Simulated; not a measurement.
# Charge state −1 of H_i (bond centre, by O) in BaTiO3 (R3m), part 2 of 2

How does the lattice of BaTiO3 (R3m) respond to H_i (bond centre, by O) at charge −1, and which states lie at the filling edge? The model is a cell of 40 host atoms with 1 H put in.

Plane-wave PAW DFT, LDA; relaxation and single points of a defect supercell at fixed charge in a uniform background.

So far: Set-up; Relaxing the atoms, LDA.

## (3) Levels and charges at this geometry

Level of this step: plane-wave PAW DFT, LDA; single point of a charged defect supercell on the structure relaxed with LDA; PAW set soft_1.

This run also reports how far each state near the gap is spread.

Input file qm1.point/input.yaml:

```yaml
crystal:
  checkpoint: "../qm1.relax.run"
  host: checkpoint
total_charge: -1
basis:
  ecutwfc: 420
  xc_grid: 2
hamiltonian:
  xc: lda
  pseudopotentials: { kind: paw, paw: { folder: soft_1 }, xc_functional: pbe }
kpoints:
  mp_grid: { grid: [1, 1, 1], shift: [0.25, 0.25, 0.25] }
scf:
  occupations: { method: fixed }
  max_iter: 100
output:
  forces: true
  eigenvalues: true
  charged_corrections:
    epsilon: [6.34, 6.34, 6.04]
    static_epsilon: [86.5, 86.5, 48.1]
    defect_position: [0.750572, 0.750572, 0.373264]
  eigenstates: { localisation: true }
  populations: true
  band_densities: [{ bands: [v1, v1] }, { bands: [c1, c1] }]
  write_density: true
  write_potential: true
  volumetric_format: npy
checkpoint:
  write: "../qm1.point.run"
  compress: false
  write_wavefunctions: false
  write_every: 100000
```

Command:

```bash
$ dft run input.yaml --threads 4 --pin off --max-ram 15073MiB --backend cpu --events-out ev --progress --plain --runs-dir out
```

Numbers of over 12 decimals in the logs are rounded to 6 here.

Output:

```text
[...]
crystal.checkpoint: the structure is that of <dir>, a `relax` run, at its step 18: its result, under lda at a charge of -1 e; 41 atoms read, 0 with a starting moment; no density is read with it (checkpoint.read); crystal.structure_sha256 for this input is
[...]
Crystal: 41 atoms, lattice volume = 491.293 Å³
Basis set: ecut = 420 eV, 9651 PW (Γ), exchange–correlation on 108×108×108 points (8 copies of the dense FFT grid, shifted against one another)
Bands: 202, of which v1, the nominal top of the filled ones, is band 161 counted from 1 (160 counted from 0)
Symmetry: 1 space group operations
[...]
k-points: 1
[...]
SCF iter   1: F=—  HF=-79242.551110 eV  |F-HF|=—  |Δ(HF+E_count)|=         —  Δρ=5.95e-2  dr2=2.07e1  ethr=3.10e-3  ⟨swp⟩=5.0  Hψ=639  notcnv=0  defer=36
[...]
SCF iter  19: F=-79238.388020 eV  HF=-79238.388020 eV  |F-HF|=1.36e-8  |Δ(HF+E_count)|=   6.17e-9  Δρ=2.26e-6  dr2=2.87e-8  ethr=3.11e-11  ⟨swp⟩=17.0  Hψ=1568  notcnv=0
SCF 1 converged in 19 iterations: F = -79238.388020 eV  dr2 = 2.87e-8
[...]
SCF converged after 19 iterations
Free energy (F): -79238.388020 eV
[...]
Internal energy: -79238.388020 eV  (E = F + TS)
E sigma→0 (E₀):  -79238.388020 eV
Fermi energy:    13.260866 eV
[...]
--- Forces (eV/Å), atoms counted from 1 ---
  atom   1  Ba     0.00434145     0.00450419     0.00012106
  atom   2  Ti     0.00110499     0.00074668    -0.00163591
  [... 12 atoms left out ...]
  atom  15  O     -0.00521332    -0.00005126    -0.00187319
  atom  16  Ba     0.00168949     0.00356434     0.00425991
  [... 6 atoms left out ...]
  atom  23  O     -0.00588521    -0.00155478     0.00130004
  [... 8 atoms left out ...]
  atom  32  Ti     0.00128693    -0.00103848    -0.00233365
  atom  33  O     -0.00557729    -0.00533168    -0.00483761
  atom  34  O     -0.00618452     0.00030972     0.00163266
  atom  35  O     -0.00230686     0.00193765     0.00134794
  atom  36  Ba    -0.00247628     0.00092902     0.00296598
  atom  37  Ti     0.00411127     0.01148056     0.00354568
  [... 3 atoms left out ...]
  atom  41  H      0.00550301    -0.00299978    -0.00169099
  max |Σ_I F_I| component: 2.67e-5 eV/Å
[...]
F Makov-Payne    = n/a  (the rows are of the electrons' constant alone; dft place-levels tells what screens the charge)
[...]
--- Band table (eV) ---
[...]
--- Löwdin populations: 41 sites ---
  site symbol       q [e]
     0     Ba      8.2137
     1     Ti     10.8969
  [... 12 atoms left out ...]
    14      O      6.8918
    15     Ba      8.2174
  [... 6 atoms left out ...]
    22      O      6.8595
  [... 8 atoms left out ...]
    31     Ti     10.9197
    32      O      6.9010
    33      O      6.8103
    34      O      6.8911
    35     Ba      8.2167
    36     Ti     10.9045
  [... 3 atoms left out ...]
    40      H      0.7201
  spilling = 0.009769 (of n_electrons = 322.000000)
--- Band densities, each state counted as filled ---
  window                                       electrons  max residual (eV)  cut levels
  bands: [v1, v1]                               2.000000             1.3e-9           0
  bands: [c1, c1]                               2.000000             9.8e-5           0
```

Run time: 13 s. Hardware: 4 threads of Arm Neoverse V1, shared host; peak memory 0.84 GiB; 48 s of CPU time.

In the SCF lines HF is the Harris–Foulkes energy and dr2 the Hartree energy of the density residual, in eV; the loop may stop once dr2 is under the threshold and the program's other checks hold. Hψ counts applications of the Hamiltonian.

From eigenstates.tsv, first k-point; energies on the run's zero. The participation number counts the atoms that a state is spread over, of 41; bands count from 0.

| spin | band | energy (eV) | occupation | participation | largest share on | share |
| --- | --- | --- | --- | --- | --- | --- |
| both | 155 | 10.224 | 2.00 | 18.9 | O19 | 0.14 |
| both | 156 | 10.307 | 2.00 | 16.1 | O3 | 0.09 |
| both | 157 | 10.339 | 2.00 | 21.9 | O5 | 0.07 |
| both | 158 | 10.388 | 2.00 | 16.3 | O5 | 0.10 |
| both | 159 | 10.403 | 2.00 | 15.8 | O20 | 0.09 |
| both | 160 | 13.261 | 2.00 | 14.1 | Ti37 | 0.12 |
| both | 161 | 13.300 | 0.00 | 14.1 | Ti22 | 0.11 |
| both | 162 | 13.314 | 0.00 | 14.3 | Ti32 | 0.11 |
| both | 163 | 13.394 | 0.00 | 13.0 | Ti2 | 0.12 |
| both | 164 | 13.409 | 0.00 | 13.2 | Ti2 | 0.12 |
| both | 165 | 13.423 | 0.00 | 13.1 | Ti7 | 0.12 |

Under LDA at one point at (¼, ¼, ¼), the highest filled state is spread over 14 of 41 atoms, and the lowest empty one, 0.04 eV above it, is spread over 14 of 41 atoms.

Valence electrons by atom (Löwdin), nearest atoms first, with the excess over far atoms of the same element, which can also hold differences between inequivalent host sites (the log counts sites from 0):

| atom | distance from the centre (Å) | electrons | excess |
| --- | --- | --- | --- |
| O34 | 0.94 | 6.810 | -0.088 |
| H41 | 1.08 | 0.720 | - |
| Ti32 | 1.17 | 10.920 | 0.026 |
| O33 | 2.08 | 6.901 | 0.003 |
| O35 | 2.18 | 6.891 | -0.007 |
| O15 | 2.25 | 6.892 | -0.006 |
| O23 | 2.28 | 6.859 | -0.039 |
| Ba16 | 2.98 | 8.217 | 0.005 |

Smooth density of the highest filled band in the bc plane at fractional x = 0.751, through the centre, with atoms of Ti and O and H within 0.45 Å of it.

Ten steps, logarithmic in the rise over the least value, from '_' (0.00 Å⁻³) to '@' (0.21 Å⁻³), each cell a mean:
```
______..----::....____________::::....______
____..::::....::....______..::::....::::..__
____::----..--==--::..____::====::====--::__
....--++**++##**==::::::..--++##**####==::..
--::::++%%%%@@**--..::==::::++%%@@@@##--....
--....==%%@@%%++____--==....==%%@@@@**..__--
--..--**%%%%%%**--::====..--**%%%%%%##--::--
....--++**==++++--..::::..--++**--++++--....
....::----..::::..______..::----....::..____
__....::::..--::__________....::....________
______::--==++--..____________..----....____
______::====--::..____________..==--..::::..
______..::..__......__________..::....::::..
..__..--==..--==--....____..::::..::::::....
--..::++##**##**==::......::==++--**++::..--
==....++%%@@@@**--....::..--**%%%%%%**::..==
--..::++%%@@%%==....--::..__++%%@@%%==..::==
::::==**%%%%%%**--::--....--**@@@@%%++::::::
__::--++++--++++--::..__::==**##**##++--..__
__..::----__::::::..____..--====..----::____
____......::::..________..::::::......______
______..----==..______________..::::..______
```
Columns run along b (7.9 Å), rows up along c (7.9 Å). Atoms in or near the plane, at fractional coordinates: Ti at (0.24, 0.25), O at (0.49, 0.24), O at (0.25, 0.50), Ti at (0.24, 0.74), O at (0.50, 0.74), O at (0.24, 0.00), Ti at (0.73, 0.23), O at (0.99, 0.26), O at (0.75, 0.49), Ti at (0.75, 0.75), O at (0.99, 0.74), O at (0.74, 0.99), H at (0.87, 0.45).

Smooth density of the lowest empty band in the bc plane at fractional x = 0.751, through the centre, with atoms of Ti and O and H within 0.45 Å of it.

Ten steps, logarithmic in the rise over the least value, from '_' (0.00 Å⁻³) to '@' (0.20 Å⁻³), each cell a mean:
```
______..::..::..______________........______
______....__........________....__........__
____..::::__::--::....____..----..----::..__
__..::==++==++==--::::..__::==**++**++--....
::..::==##%%%%++::..----....==##%%%%**::..::
--..__--%%@@%%==____--==..__--%%@@%%++____::
--....==######++::..--==::..==######**::__::
......--==::====::....::....--==::====::__..
____..::..__......________..::::__......____
______....__....____________..______________
______..------::________________....________
______..--::--::______________........::..__
______....__......__________________..::....
____..::::__::::::..________....__..........
::..::==**==**==::....____::----..==--....::
--....++%%@@%%++::..::::__::++######==..__--
--..__==%%@@%%==____::--__..++%%@@%%--____--
::..::++######++::......__..++%%%%##==....::
__..::--==..====::..____..::==**==++==::____
____..::..__......______..::--::__::::..____
____________..____________......____________
______..::::::..________________....________
```
Columns run along b (7.9 Å), rows up along c (7.9 Å). Atoms in or near the plane, at fractional coordinates: Ti at (0.24, 0.25), O at (0.49, 0.24), O at (0.25, 0.50), Ti at (0.24, 0.74), O at (0.50, 0.74), O at (0.24, 0.00), Ti at (0.73, 0.23), O at (0.99, 0.26), O at (0.75, 0.49), Ti at (0.75, 0.75), O at (0.99, 0.74), O at (0.74, 0.99), H at (0.87, 0.45).

Valence density in the bc plane at fractional x = 0.751, through the centre, with atoms of Ti and O and H within 0.45 Å of it. It is the smooth field of the valence electrons, not physical close to the nuclei.

Ten even steps from '0' (0 e/Å³) to '9' (11 e/Å³), each cell a mean:
```
0000353000000002531000
0000111000000001210000
0000000000000000000000
1000121000010001320000
3101475101342014861013
6201697201563015972015
3100354100231002431013
0000010000000000000000
0000000000000000000000
0000122000000001210000
0000364100000002641000
0000253100000002542100
0000011000000001111000
0000000000000000000000
2000121000110000100001
5201485101341013520015
5201696101562027951015
1000353001231015741001
0000010000000001210000
0000000000000000000000
0000131000000001210000
0000363000000003641000
```
Columns run along b (7.9 Å), rows up along c (7.9 Å). Atoms in or near the plane, at fractional coordinates: Ti at (0.24, 0.25), O at (0.49, 0.24), O at (0.25, 0.50), Ti at (0.24, 0.74), O at (0.50, 0.74), O at (0.24, 0.00), Ti at (0.73, 0.23), O at (0.99, 0.26), O at (0.75, 0.49), Ti at (0.75, 0.75), O at (0.99, 0.74), O at (0.74, 0.99), H at (0.87, 0.45).

## (4) A series in k-mesh

Input file qm1.s0/input.yaml:

```yaml
crystal:
  checkpoint: "../qm1.relax.run"
  host: checkpoint
total_charge: -1
basis:
  ecutwfc: 420
  xc_grid: 2
hamiltonian:
  xc: lda
  pseudopotentials: { kind: paw, paw: { folder: soft_1 }, xc_functional: pbe }
kpoints:
  mp_grid: { grid: [1, 1, 1] }
scf:
  occupations: { method: fermi_dirac, width: 0.01 }
  max_iter: 100
output:
  forces: true
  eigenvalues: true
  charged_corrections:
    epsilon: [6.34, 6.34, 6.04]
    static_epsilon: [86.5, 86.5, 48.1]
    defect_position: [0.750572, 0.750572, 0.373264]
checkpoint:
  write: "../qm1.s0.run"
  compress: false
  write_wavefunctions: false
  write_every: 100000
```

Single points on the same structure, on Arm Neoverse V1, shared host:

| setting | threads | energy less the last (eV) | largest force (eV/Å) | SCF cycles | time | peak memory (GiB) |
| --- | --- | --- | --- | --- | --- | --- |
| 1x1x1 Gamma | 4 | 5.3002 | 0.728 | 16 | 5.4 s | 0.63 |
| 1x1x1 zone corner | 4 | -0.3696 | 0.628 | 40 | 9.4 s | 0.84 |
| 2x2x2 Gamma | 4 | -0.2267 | 0.197 | 13 | 31 s | 2.4 |
| 2x2x2 shifted | 4 | 0.4807 | 0.086 | 14 | 34 s | 2.0 |
| 3x3x3 Gamma | 4 | 0.0000 | 0.164 | 13 | 1.8 min | 2.6 |

## (5) Outcome

```yaml
charge: −1
total_moment: none, the run has no spin polarisation
energy_over_the_lowest_state_of_this_charge_uncorrected: 0.05 eV
energy_gained_in_the_first_finished_relaxation_of_this_state_as_set_up: 10.09 eV, from the start as set up
largest_displacement_from_the_places_given_at_the_start: 1.08 Å
neighbours_of_h41: O 1.00, O 1.77, Ti 2.04, Ba 2.38, Ba 2.38, O 2.51 Å
highest_filled_state_at_the_first_k_point: spread over 14 of 41 atoms
lowest_empty_state_at_the_first_k_point: 0.04 eV above it, spread over 14 of 41 atoms
```

**Reading.** At charge −1 the cell relaxes by 10.09 eV from its start (a figure that depends in part on that start) in its first finished relaxation; after the last one (LDA) atoms stand up to 1.08 Å from the places given at the start; at the first k-point the highest filled state is spread over 14 of 41 atoms and the lowest empty one lies 0.04 eV above it. Another run of this charge, with another spin or start, lies 0.05 eV lower under LDA at one point at (¼, ¼, ¼), a margin that sampling or further relaxation can turn. The energy fell by 10.094 eV from the randomly displaced start; against the sites as typed, H41 ends farthest off, by 1.08 Å, once the mean shift is taken out. H41 ends 1.08 Å from where it was put, so the defect's name tells the start alone. Keep in mind: one k-point off the zone centre stands for the whole zone; the images are only 7.9 Å apart; the static dielectric constant is over ten times the electronic one, which points to a soft mode and may be far too large; LDA makes the gap too small and tends to spread out bound carriers; spin–orbit coupling, which can matter with heavy atoms, is left out.

[Logs are printed without paths, hosts, clocks, repeated set-up lines and the standing remarks that a program may print on its own settings, such as how far it seeks lower states.]

[Hosts, paths, dates, database ids (printed as entryN), source tags and the programs' standing remarks are cut or masked in the printed files.]

[A defect's name tells the site on which it was built; relaxed atoms can leave that site.]

[For some hosts the program warned that the k-mesh of the response run may be too coarse for force constants and the static dielectric constant; such warnings are not shown here.]
